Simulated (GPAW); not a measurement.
# The S K excitation threshold of BaS (Fm-3m) under uniform strain

For each volume the threshold was computed as E(hole) − E(ground) plus the lowest empty eigenvalue of the hole cell (GPAW, PBE, 8-atom cell, total energies on 3×3×3 k points, the eigenvalue on 4×4×4, hole spin-paired). The values are raw, 17 eV above the value with the free atom's term for the hole's spin taken off; only their change is used. The threshold is the spectrum's zero, where absorption may be weak, not the visible edge.

| volume | ln(V/V₀) | threshold (eV) |
| --- | --- | --- |
| V × 0.91 | -0.09431 | 2482.237 |
| V × 0.94 | -0.06188 | 2482.318 |
| V × 0.97 | -0.03046 | 2482.388 |
| V × 1 | +0.00000 | ? |

Q: Fit a straight line in ln(V/V₀), give its slope, and predict the threshold at V × 1.

The means of the given rows are x̄ = -0.06222 and Ē = 2482.314 eV. Σ(x − x̄)(E − Ē) = 0.004823 and Σ(x − x̄)² = 0.002039, so the slope is +2.37 eV, and the line passes the given rows within 0.003 eV. At x = +0.00000 it gives 2482.314 + (+2.37) × (+0.06222) = 2482.462 eV. The run gives 2482.448 eV, a miss of +0.014 eV over a total move of +0.211 eV. The slope is the clamped-ion volume deformation potential of the lowest empty level of the hole cell on this mesh (the hole may pull it below the band edge) against the S 1s level, with the hole's relaxation included: the threshold rises by 0.024 eV for 1 % of expansion. The charged cell's image error also scales with the cell's size and isn't taken out.

Wall times in the study that this comes from, which may hold more runs than are used here (GPAW, PBE, BaS, cutoff 430 eV), all on 2 MPI ranks of Arm Neoverse V1, shared host:

| run | atoms | k-mesh | spectrum's k-mesh | empty bands | core hole | wall time |
| --- | --- | --- | --- | --- | --- | --- |
| SCF | 2 | 7×7×7 | – | – | – | 7.9 s |
| core-level spectrum | 8 | 3×3×3 | 4×4×4 | 158 | FCH | 2.6 min |
| core-level spectrum | 8 | 3×3×3 | 4×4×4 | 144 | FCH | 2.4 min |
| core-level spectrum | 8 | 3×3×3 | 4×4×4 | 148 | FCH | 2.5 min |
| core-level spectrum | 8 | 3×3×3 | 4×4×4 | 153 | FCH | 2.5 min |

[Hosts, paths, dates, database ids (printed as entryN), source tags and the programs' standing remarks are cut or masked in the printed files.]

[Lists of maxima count a maximum above −3 eV only where it reaches 4 % of the highest in the window and stands out from its surroundings by 2 % of it (1.5 % where it reaches 55 %); shoulders and weaker maxima are passed over, and of the rest the first, up to two pre-edge ones and the few strongest are named.]
